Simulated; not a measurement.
**Lattice dynamics of CsH (Pm-3m)**

Wanted: phonon frequencies of CsH (Pm-3m) and what follows from them.

Main program and level: unnamed code; DFT LDA, scalar-relativistic, plane waves, PAW.

## (1) The structure

The structure is cubic, space group Pm-3m (No. 221). The conventional cell has a = 3.818 Å, b = 3.818 Å, c = 3.818 Å, α = 90.00°, β = 90.00°, γ = 90.00°. Cs has 8 H at 3.31 Å nearest. H has 8 Cs at 3.31 Å nearest. Farther neighbours are not listed.

## (2) Relaxation, k-mesh 6×6×6

Harmonic phonons are second derivatives at a point where the forces vanish, and they are wanted at zero stress, so atoms and cell are relaxed first.

File input.yaml:

```yaml
crystal:
  lattice:
    - [3.81840854, 0.0, 0.0]
    - [0.0, 3.81840854, 0.0]
    - [0.0, 0.0, 3.81840854]
  atoms:
    - { symbol: Cs, position: [0.0, 0.0, 0.0] }
    - { symbol: H, position: [0.5, 0.5, 0.5] }
kpoints:
  mp_grid: { grid: [6, 6, 6] }
hamiltonian:
  xc: lda
scf:
  occupations: { method: gaussian, width: 0.02 }
output:
  forces: true
  stress: true
  eigenvalues: true
  write_density: true
  write_potential: true
  elf: true
  volumetric_format: npy
relax:
  adjacent_minimum: "off"
  f_tol: 0.005
  max_steps: 80
  cell: { stress_tol: 0.05 }
```

Launch:

```
$ dft run input.yaml --threads 4 --pin off --max-ram 7168MiB --backend cpu --events-out ev --progress --plain --runs-dir out
```

Numbers of over 12 decimals in the logs are rounded to 6 here.

Log:

```text
Engine: dft, aarch64-unknown-linux-gnu
Pseudopotentials: kind: paw
Pseudopotential: Cs, paw, valence charge 9, recommended cutoff 420 eV (normal), Cs.paw
Pseudopotential: H, paw, valence charge 1, recommended cutoff 420 eV (normal), H.paw
Functional definition: SPW92
  exchange = slater_x
  correlation = pw_c
Crystal: 2 atoms, lattice volume = 55.673 Å³
Basis set: ecut = 420 eV, 1045 PW (Γ)
Bands: 9, of which v1, the nominal top of the filled ones, is band 5 counted from 1 (4 counted from 0)
Symmetry: 48 space group operations
Space group: Pm-3m (ITA 221), of the structure as read, at distance tolerance 3.8e-5 Å
k-points: 20 of 216
Non-local potential: Cs, projectors of the file, l = 0: 3, l = 1: 2, l = 2: 2, l = 3: 2
Non-local potential: H, projectors of the file, l = 0: 2, l = 1: 1
PAW form: soft (Blöchl's): semilocal exchange-correlation on the pseudo side does not see the compensation charge
PAW frozen core: Cs, regenerated for the run's functional, and the local potential with it (the file was generated under x = pbe(κ = 0.804, μ = 0.219515), c = pbe(β = 0.066725))
PAW one-centre angular grid: Cs, 194 points (default); XC on 64 Gauss nodes
PAW one-centre angular grid: H, 110 points (default); XC on 64 Gauss nodes
Initial density: superposition of atomic densities (neutral atoms: chi_scale 0, normalization atom), corrected by the library's trained network
Initial wavefunctions: pseudopotential atomic-orbital guess
Functional: x = slater, c = lda
SCF iter   1: F=—  HF=-5520.924354 eV  |F-HF|=—  |Δ(HF+E_count)|=         —  Δρ=8.70e-3  dr2=5.09e-2  ethr=1.77e-3  ⟨swp⟩=6.5  Hψ=1564  notcnv=0
preconditioner: auto → none  [insulator: Δε(μ)=2.018 eV  Ē_g=11.640 eV  σ=0.020 eV  W_gap=1.00  n_scr=6 (ndim 8)  ℏωp=14.1 eV  f_vac=0.000  D(μ)=0.00/eV (n_scr^D=0)  ε∞_Penn≈2.5]
SCF iter   2: F=—  HF=-5520.906355 eV  |F-HF|=—  |Δ(HF+E_count)|=   1.80e-2  Δρ=1.48e-3  dr2=1.04e-3  ethr=5.09e-4  ⟨swp⟩=2.0  Hψ=418  notcnv=0
SCF iter   3: F=—  HF=-5520.906149 eV  |F-HF|=—  |Δ(HF+E_count)|=   2.06e-4  Δρ=5.88e-4  dr2=1.32e-4  ethr=1.04e-5  ⟨swp⟩=1.4  Hψ=197  notcnv=0
SCF iter   4: F=—  HF=-5520.906141 eV  |F-HF|=—  |Δ(HF+E_count)|=   7.20e-6  Δρ=8.60e-5  dr2=1.78e-6  ethr=1.32e-6  ⟨swp⟩=2.1  Hψ=267  notcnv=0
SCF iter   5: F=—  HF=-5520.906142 eV  |F-HF|=—  |Δ(HF+E_count)|=   2.45e-7  Δρ=1.67e-5  dr2=1.58e-7  ethr=1.78e-8  ⟨swp⟩=2.0  Hψ=260  notcnv=0
SCF iter   6: F=-5520.906141 eV  HF=-5520.906141 eV  |F-HF|=5.28e-10  |Δ(HF+E_count)|=   7.76e-8  Δρ=1.58e-6  dr2=1.30e-9  ethr=1.00e-9  ⟨swp⟩=8.9  Hψ=1352  notcnv=0
SCF 1 converged in 6 iterations: F = -5520.906141 eV  dr2 = 1.30e-9
  greatest PAW one-centre occupation: 0.928 electrons in one spin orbital (limit 2), on the Cs atom at site 0 (counted from 0), in its partial waves of l = 0
relax step   1: F+E_penalty+E_count = -5520.90614149 eV  Δ(F+E_penalty+E_count) = +0.000e0 eV  max|allowed force component| = 8.546e-31 eV/Å  Δτ_max = 0.0000 Å  P = -1.940 GPa  Ω = 55.673 Å³  (6 SCF iters, dr2 threshold 1.00e-7 eV, accepted)
Crystal: 2 atoms, lattice volume = 51.710 Å³
Basis set: ecut = 420 eV, 1021 PW (Γ)
Initial density: handed on by an earlier stage of this run
Initial wavefunctions: those handed on with the density
iter 1 solved again at ethr=7.32e-5 eV; its pass at ethr=3.10e-3 eV (dr2=7.32e-3 eV) is discarded
SCF iter   1: F=—  HF=-5520.948177 eV  |F-HF|=—  |Δ(HF+E_count)|=         —  Δρ=2.83e-3  dr2=6.93e-3  ethr=7.32e-5  ⟨swp⟩=1.4  Hψ=1776  notcnv=0
preconditioner: auto → none  [insulator: Δε(μ)=2.556 eV  Ē_g=11.763 eV  σ=0.020 eV  W_gap=1.00  n_scr=6 (ndim 8)  ℏωp=14.6 eV  f_vac=0.000  D(μ)=0.00/eV (n_scr^D=0)  ε∞_Penn≈2.5]
SCF iter   2: F=—  HF=-5520.945447 eV  |F-HF|=—  |Δ(HF+E_count)|=   2.73e-3  Δρ=2.95e-4  dr2=4.01e-5  ethr=6.93e-5  ⟨swp⟩=2.2  Hψ=294  notcnv=0
SCF iter   3: F=—  HF=-5520.945443 eV  |F-HF|=—  |Δ(HF+E_count)|=   4.47e-6  Δρ=1.61e-4  dr2=7.20e-6  ethr=4.01e-7  ⟨swp⟩=2.1  Hψ=263  notcnv=0
SCF iter   4: F=—  HF=-5520.945442 eV  |F-HF|=—  |Δ(HF+E_count)|=   3.36e-7  Δρ=1.76e-5  dr2=2.41e-7  ethr=7.20e-8  ⟨swp⟩=2.2  Hψ=281  notcnv=0
SCF iter   5: F=-5520.945442 eV  HF=-5520.945442 eV  |F-HF|=3.31e-8  |Δ(HF+E_count)|=   8.03e-8  Δρ=7.56e-6  dr2=4.18e-8  ethr=2.00e-9  ⟨swp⟩=8.8  Hψ=1199  notcnv=0
SCF 2 converged in 5 iterations: F = -5520.945442 eV  dr2 = 4.18e-8
relax step   2: F+E_penalty+E_count = -5520.94544234 eV  Δ(F+E_penalty+E_count) = -3.930e-2 eV  max|allowed force component| = 1.233e-30 eV/Å  Δτ_max = 0.0000 Å  P = -1.122 GPa  Ω = 51.710 Å³  energy of the carried Pulay correction = +6.605e-4 eV  (5 SCF iters, dr2 threshold 2.00e-7 eV, accepted)
Crystal: 2 atoms, lattice volume = 47.119 Å³
Basis set: ecut = 420 eV, 925 PW (Γ)
iter 1 solved again at ethr=1.15e-4 eV; its pass at ethr=3.10e-3 eV (dr2=1.15e-2 eV) is discarded
SCF iter   1: F=—  HF=-5520.962463 eV  |F-HF|=—  |Δ(HF+E_count)|=         —  Δρ=3.90e-3  dr2=1.15e-2  ethr=1.15e-4  ⟨swp⟩=1.3  Hψ=1769  notcnv=0
preconditioner: auto → none  [insulator: Δε(μ)=2.492 eV  Ē_g=11.965 eV  σ=0.020 eV  W_gap=1.00  n_scr=6 (ndim 8)  ℏωp=15.3 eV  f_vac=0.000  D(μ)=0.00/eV (n_scr^D=0)  ε∞_Penn≈2.6]
SCF iter   2: F=—  HF=-5520.957862 eV  |F-HF|=—  |Δ(HF+E_count)|=   4.60e-3  Δρ=3.67e-4  dr2=8.09e-5  ethr=1.15e-4  ⟨swp⟩=2.0  Hψ=279  notcnv=0
SCF iter   3: F=—  HF=-5520.957864 eV  |F-HF|=—  |Δ(HF+E_count)|=   1.73e-6  Δρ=2.14e-4  dr2=1.08e-5  ethr=8.09e-7  ⟨swp⟩=2.4  Hψ=287  notcnv=0
SCF iter   4: F=—  HF=-5520.957863 eV  |F-HF|=—  |Δ(HF+E_count)|=   1.28e-6  Δρ=5.88e-5  dr2=1.99e-6  ethr=1.08e-7  ⟨swp⟩=2.0  Hψ=269  notcnv=0
SCF iter   5: F=—  HF=-5520.957862 eV  |F-HF|=—  |Δ(HF+E_count)|=   7.74e-7  Δρ=2.83e-5  dr2=4.45e-7  ethr=1.99e-8  ⟨swp⟩=2.0  Hψ=259  notcnv=0
SCF iter   6: F=-5520.957862 eV  HF=-5520.957862 eV  |F-HF|=8.79e-9  |Δ(HF+E_count)|=   2.24e-7  Δρ=5.12e-6  dr2=1.17e-8  ethr=2.00e-9  ⟨swp⟩=9.3  Hψ=1354  notcnv=0
SCF 3 converged in 6 iterations: F = -5520.957862 eV  dr2 = 1.17e-8
relax step   3: F+E_penalty+E_count = -5520.95786170 eV  Δ(F+E_penalty+E_count) = -1.242e-2 eV  max|allowed force component| = 1.578e-30 eV/Å  Δτ_max = 0.0000 Å  P = +0.455 GPa  Ω = 47.119 Å³  energy of the carried Pulay correction = +1.490e-3 eV  (6 SCF iters, dr2 threshold 2.00e-7 eV, accepted)
[...]
relax step   4: F+E_penalty+E_count = -5520.95917404 eV  Δ(F+E_penalty+E_count) = -1.312e-3 eV  max|allowed force component| = 5.588e-31 eV/Å  Δτ_max = 0.0000 Å  P = +0.012 GPa  Ω = 48.176 Å³  energy of the carried Pulay correction = +1.292e-3 eV  (4 SCF iters, dr2 threshold 2.00e-7 eV, accepted)
Initial wavefunctions: pseudopotential atomic-orbital guess (no wavefunctions were taken with the density)
iter 1 solved again at ethr=2.35e-6 eV; its pass at ethr=3.10e-3 eV (dr2=2.35e-4 eV) is discarded
SCF iter   1: F=—  HF=-5520.958306 eV  |F-HF|=—  |Δ(HF+E_count)|=         —  Δρ=1.41e-4  dr2=9.40e-7  ethr=2.35e-6  ⟨swp⟩=3.0  Hψ=1998  notcnv=0
eigensolver tolerance schedule: the retry pair's looser diagonalisation over-reported the residual by 248.60 of it (diagonalisation noise at 0.23 of the residual, at the tolerance the schedule requests for it); recorded, not acted on — ethr = c·dr2/N_el stays at c = 1.0e-1
preconditioner: auto → none  [insulator: Δε(μ)=2.419 eV  Ē_g=11.930 eV  σ=0.020 eV  W_gap=1.00  n_scr=6 (ndim 8)  ℏωp=15.1 eV  f_vac=0.000  D(μ)=0.00/eV (n_scr^D=0)  ε∞_Penn≈2.6]
SCF iter   2: F=—  HF=-5520.958308 eV  |F-HF|=—  |Δ(HF+E_count)|=   2.33e-6  Δρ=6.98e-5  dr2=2.03e-7  ethr=9.40e-9  ⟨swp⟩=2.1  Hψ=225  notcnv=0
SCF iter   3: F=—  HF=-5520.958309 eV  |F-HF|=—  |Δ(HF+E_count)|=   7.00e-7  Δρ=5.17e-6  dr2=1.94e-9  ethr=2.03e-9  ⟨swp⟩=1.8  Hψ=207  notcnv=0
SCF iter   4: F=-5520.958309 eV  HF=-5520.958309 eV  |F-HF|=1.82e-12  |Δ(HF+E_count)|=   2.20e-9  Δρ=2.31e-7  dr2=1.40e-11  ethr=1.00e-12  ⟨swp⟩=4.8  Hψ=866  notcnv=0
SCF 5 converged in 4 iterations: F = -5520.958309 eV  dr2 = 1.40e-11
relax step   5: F+E_penalty+E_count = -5520.95830880 eV  Δ(F+E_penalty+E_count) = +8.652e-4 eV  max|allowed force component| = 1.808e-31 eV/Å  Δτ_max = 0.0000 Å  P = -0.003 GPa  Ω = 48.176 Å³  stress off target by 3.47e-3 GPa  SCF on the basis re-selected at this cell (its energy is not comparable with the rows above)  (4 SCF iters)
basis re-selected at this cell: Δ(F+E_penalty+E_count) = +8.652e-4 eV, ΔP = -0.016 GPa vs the last step (what re-selecting the basis moved, of the pressure what is left beyond the Pulay correction that the steps carried, after the strain that the cell walked since its last selection, with what the two solves' SCF thresholds leave and, on support functions, any second-order correction that the steps lacked; it is no measure of the basis error at this ecutwfc). The dense FFT grid was sized anew with the basis: this SCF ran on 25×25×25 points, the steps before it on 27×27×27, so part of this shift can come from that change (see relax.cell in the input reference). [rest of the remark cut]
SCF converged after 4 iterations
Free energy (F): -5520.958309 eV
Harris-Foulkes:  -5520.958309 eV  (|F-HF|=1.82e-12)
Internal energy: -5520.958309 eV  (E = F + TS)
E sigma→0 (E₀):  -5520.958309 eV
Fermi energy:    6.534763 eV
--- Per-component energies (eV) ---
  E_band       = -41.172617
  E_kinetic    = 156.179383
  E_local      = -204.899583  (includes V_loc(G=0)·N_el)
  E_nonlocal   = 33.804999
  E_hartree    = 68.201934
  E_xc         = -182.309701
  E_vxc        = -139.019202  (∫ρ·V_xc dr)
  E_paw        = -4903.283363  (= ΣΔE_a)
  E_vpaw       = -23.641034  (= ΣTr[D̂ρ^β])
  E_aug_tail   = -0.001034  (compensation charges beyond the density's cutoff)
  E_ewald      = -488.921499
  E_core_change = 0.270556  (= ΣΔE_core)
  E_smearing   = -0.000000  (= −TS)
  E_closure    = 0.000000  (closes the sum)
  Σ components = -5520.958309   (vs F -5520.958309, Δ=0.00e0)
--- Forces (eV/Å), atoms counted from 1 ---
  atom   1  Cs     0.00000000     0.00000000     0.00000000
  atom   2  H      0.00000000     0.00000000     0.00000000
  max |Σ_I F_I| component: 5.59e-31 eV/Å
--- Stress (GPa, compression-positive) ---
       -0.003466       0.000000      -0.000000
        0.000000      -0.003466       0.000000
       -0.000000      -0.000000      -0.003466
  P = ⅓ Tr σ = -0.0035 GPa (-0.035 kbar)
--- Band table (eV; the first three rows and the last of 20) ---
  k-point 0: bands = ["-16.4946", "-2.1688", "-2.1688", "-2.1688", "3.1703", "8.4684", "8.4684", "13.5885", "15.7083"]
  k-point 1: bands = ["-16.4335", "-2.8390", "-2.1120", "-2.1120", "3.6904", "8.6534", "9.1274", "12.6327", "13.6968"]
  k-point 2: bands = ["-16.3061", "-3.8943", "-1.9945", "-1.9945", "4.6631", "8.8262", "9.1021", "12.1901", "12.1901"]
  k-point 19: bands = ["-15.7684", "-3.5292", "-3.5292", "-3.5292", "5.3252", "7.7445", "7.7445", "7.7445", "17.3490"]
--- Relaxed structure (4 steps of the walk, 4 accepted, 1 SCFs on fresh bases) ---
  F+E_penalty+E_count = -5520.95830880 eV   max|allowed force component| = 1.808e-31 eV/Å   (the final SCF, on the basis selected at the relaxed cell)
  cell:  # Å, volume = 48.1760 Å³
    - [3.638677, 0, 0]
    - [0, 3.638677, 0]
    - [0, 0, 3.638677]
  atoms:
    - { symbol: Cs, position: [0, 0, 0] }
    - { symbol: H, position: [0.5, 0.5, 0.5] }
```

Wall time 2.1 s (4 threads of Arm Neoverse V1, shared host); peak memory 0.3 GiB.

Relaxation path:

```
step  energy less that of the first step (eV)  largest force component (eV/Å)  pressure (GPa)  volume (Å³)
   1                                   0.0000                          0.0000           -1.94        55.67
   2                                  -0.0393                          0.0000           -1.12        51.71
   3                                  -0.0517                          0.0000            0.45        47.12
   4                                  -0.0530                          0.0000            0.01        48.18
  5*                                  -0.0522                          0.0000            0.00        48.18
```

Relaxation steps marked * repeat the geometry before them on a plane-wave basis chosen anew for their cell, so energy and pressure can jump there.

Forces are held to the 48 operations that the run works with; a distortion that breaks them can't arise in this run.

```
conventional cell, symmetrised  before  after   change
                         a (Å)   3.818  3.639   -4.7 %
                         b (Å)   3.818  3.639   -4.7 %
                         c (Å)   3.818  3.639   -4.7 %
              volume (Å³/atom)   27.84  24.09  -13.5 %
```

Final coordinates:

```cif
data_structure
_symmetry_space_group_name_H-M 'P 1'
_symmetry_Int_Tables_number 1
_cell_length_a 3.6387
_cell_length_b 3.6387
_cell_length_c 3.6387
_cell_angle_alpha 90.000
_cell_angle_beta 90.000
_cell_angle_gamma 90.000
_cell_volume 48.18
loop_
_atom_site_label
_atom_site_type_symbol
_atom_site_fract_x
_atom_site_fract_y
_atom_site_fract_z
_atom_site_occupancy
Cs1 Cs 0.00000 0.00000 0.00000 1
H2 H 0.50000 0.50000 0.50000 1
```

Numbers from this step:

| Quantity | Value |
| --- | --- |
| pressure | -0.003466 GPa |
| gap on the k-mesh | 2.419 eV |
| volume per atom | 24.09 Å³ |
| direct gap on mesh | 2.419 eV |

ELF in the ac plane at fractional y = 0.000, with atoms of Cs within 0.2 Å of it. It is the smooth field of the valence electrons, not physical close to the nuclei.

Ten even steps from '0' (0.02) to '9' (0.88), each cell a mean:
```
02799610279961
56999510269986
99997300148999
99974100025899
87631000002467
32100000000122
00000000000000
11000000000011
76521000001356
99863100014799
99996200037999
67998500169997
13799610279962
01699710389950
```
Columns run along a (3.6 Å), rows up along c (3.6 Å). Atoms in or near the plane, at fractional coordinates: Cs at (0.00, 0.00).

Electrostatic potential energy in the ac plane at fractional y = 0.000, with atoms of Cs within 0.2 Å of it. With pseudopotentials it is smooth inside the atoms' cores, unlike the true potential.

Ten even steps from '0' (-20 eV) to '9' (9 eV), each cell a mean:
```
11004788873001
00025889874000
00147899986300
23578999998643
67789999999877
88899999999988
88999999999998
88899999999988
77889999999887
34678999998754
00257899987420
00026889875100
10004788873001
21003788862001
```
Columns run along a (3.6 Å; values clipped at the 3rd and 97th percentile), rows up along c (3.6 Å). Atoms in or near the plane, at fractional coordinates: Cs at (0.00, 0.00).

Valence density in the ac plane at fractional y = 0.000, with atoms of Cs within 0.2 Å of it. It is the smooth field of the valence electrons, not physical close to the nuclei.

Ten even steps from '_' (0.0 e/Å³) to '@' (1.1 e/Å³), each cell a mean:
```
::++@@%%==..______::++@@%%==
##@@@@##--..______..==%%@@%%
@@@@##==::________..::++%%@@
**++==::..__________..::==++
::::..________________....::
____________________________
____________________________
____________________________
::....__________________....
++==--..____________..::--==
@@%%**--..__________::==##%%
%%@@@@**--..______..==##@@@@
--**@@%%==..______::++@@@@++
__--%%@@++::______::**@@##::
```
Columns run along a (3.6 Å), rows up along c (3.6 Å). Atoms in or near the plane, at fractional coordinates: Cs at (0.00, 0.00).

In this step the volume went from 27.84 to 24.09 Å³/atom.

## (3) Relaxation, k-mesh 8×8×8

The relaxation is repeated from its end, on the mesh and smearing that suit the cell and gap now reached.

input.yaml, the sections that differ from step 2:

```yaml
crystal:
  lattice:
    - [3.6386772484, 0.0, 0.0]
    - [0.0, 3.6386772484, 0.0]
    - [0.0, 0.0, 3.6386772484]
  atoms:
    - { symbol: Cs, position: [0.0, 0.0, 0.0] }
    - { symbol: H, position: [0.5, 0.5, 0.5] }
kpoints:
  mp_grid: { grid: [8, 8, 8] }
output:
  forces: true
  stress: true
  eigenvalues: true
# hamiltonian, scf, relax: as in step 2
```

Log:

```text
[...]
Crystal: 2 atoms, lattice volume = 48.176 Å³
Basis set: ecut = 420 eV, 925 PW (Γ)
Bands: 9, of which v1, the nominal top of the filled ones, is band 5 counted from 1 (4 counted from 0)
Symmetry: 48 space group operations
[...]
k-points: 35 of 512
[...]
P = ⅓ Tr σ = -0.0045 GPa (-0.045 kbar)
--- Band table (eV; the first three rows and the last of 35) ---
[...]
--- Relaxed structure (1 steps of the walk, 1 accepted, 1 SCFs on fresh bases) ---
[...]
cell:  # Å, volume = 48.1760 Å³
    - [3.6386772484, 0.0, 0.0]
    - [0.0, 3.6386772484, 0.0]
    - [0.0, 0.0, 3.6386772484]
  atoms:
    - { symbol: Cs, position: [0.0, 0.0, 0.0] }
    - { symbol: H, position: [0.5, 0.5, 0.5] }
[key lines of the parts left out:]
SCF converged after 5 iterations
Free energy (F): -5520.958441 eV
Fermi energy:    6.534512 eV
```

It took 1.2 s on 4 threads; peak memory 0.3 GiB.

Little changed from the start: no atom moved by 0.005 Å and no cell edge by 0.1 %.

Numbers from this step:

```yaml
pressure: -0.004533 GPa
gap_on_the_k_mesh: 2.420 eV
direct_gap_on_mesh: 2.420 eV
```

In this step the volume went from 24.09 to 24.09 Å³/atom.

## (4) Relaxing to small forces for the phonons

Phonons need a cell at rest on their own settings, so the relaxation is repeated with tight tolerances on forces and stress, using the mesh and the filling of the phonon run that follows.

input.yaml, the sections that differ from step 3:

```yaml
scf:
  occupations: { method: fixed }
relax:
  adjacent_minimum: "off"
  f_tol: 0.001
  max_steps: 60
  cell: { stress_tol: 0.01 }
# crystal, kpoints, hamiltonian, output: as in step 3
```

Log:

```text
[...]
Crystal: 2 atoms, lattice volume = 48.176 Å³
Basis set: ecut = 420 eV, 925 PW (Γ)
Bands: 9, of which v1, the nominal top of the filled ones, is band 5 counted from 1 (4 counted from 0)
Symmetry: 48 space group operations
[...]
k-points: 35 of 512
[...]
P = ⅓ Tr σ = -0.0045 GPa (-0.045 kbar)
--- Band table (eV; the first three rows and the last of 35) ---
[...]
--- Relaxed structure (1 steps of the walk, 1 accepted, 1 SCFs on fresh bases) ---
[...]
cell:  # Å, volume = 48.1760 Å³
    - [3.6386772484, 0.0, 0.0]
    - [0.0, 3.6386772484, 0.0]
    - [0.0, 0.0, 3.6386772484]
  atoms:
    - { symbol: Cs, position: [0.0, 0.0, 0.0] }
    - { symbol: H, position: [0.5, 0.5, 0.5] }
[key lines of the parts left out:]
SCF converged after 8 iterations
Free energy (F): -5520.958441 eV
Fermi energy:    5.324752 eV
```

Wall time 1 s (4 threads); peak memory 0.3 GiB.

Little changed from the start: no atom moved by 0.005 Å and no cell edge by 0.1 %.

Numbers from this step:

- pressure: -0.004531 GPa

The forces vanish by symmetry and the pressure is -0.005 GPa, within the tolerances set. The cell now holds 24.09 Å³/atom.

[end of part 1 of 3]

[Logs are printed without paths, hosts, clocks, repeated set-up lines and the standing remarks that a program may print on its own settings, such as how far it seeks lower states.]

[Hosts, paths, dates, database ids (printed as entryN), source tags and the programs' standing remarks are cut or masked in the printed files.]
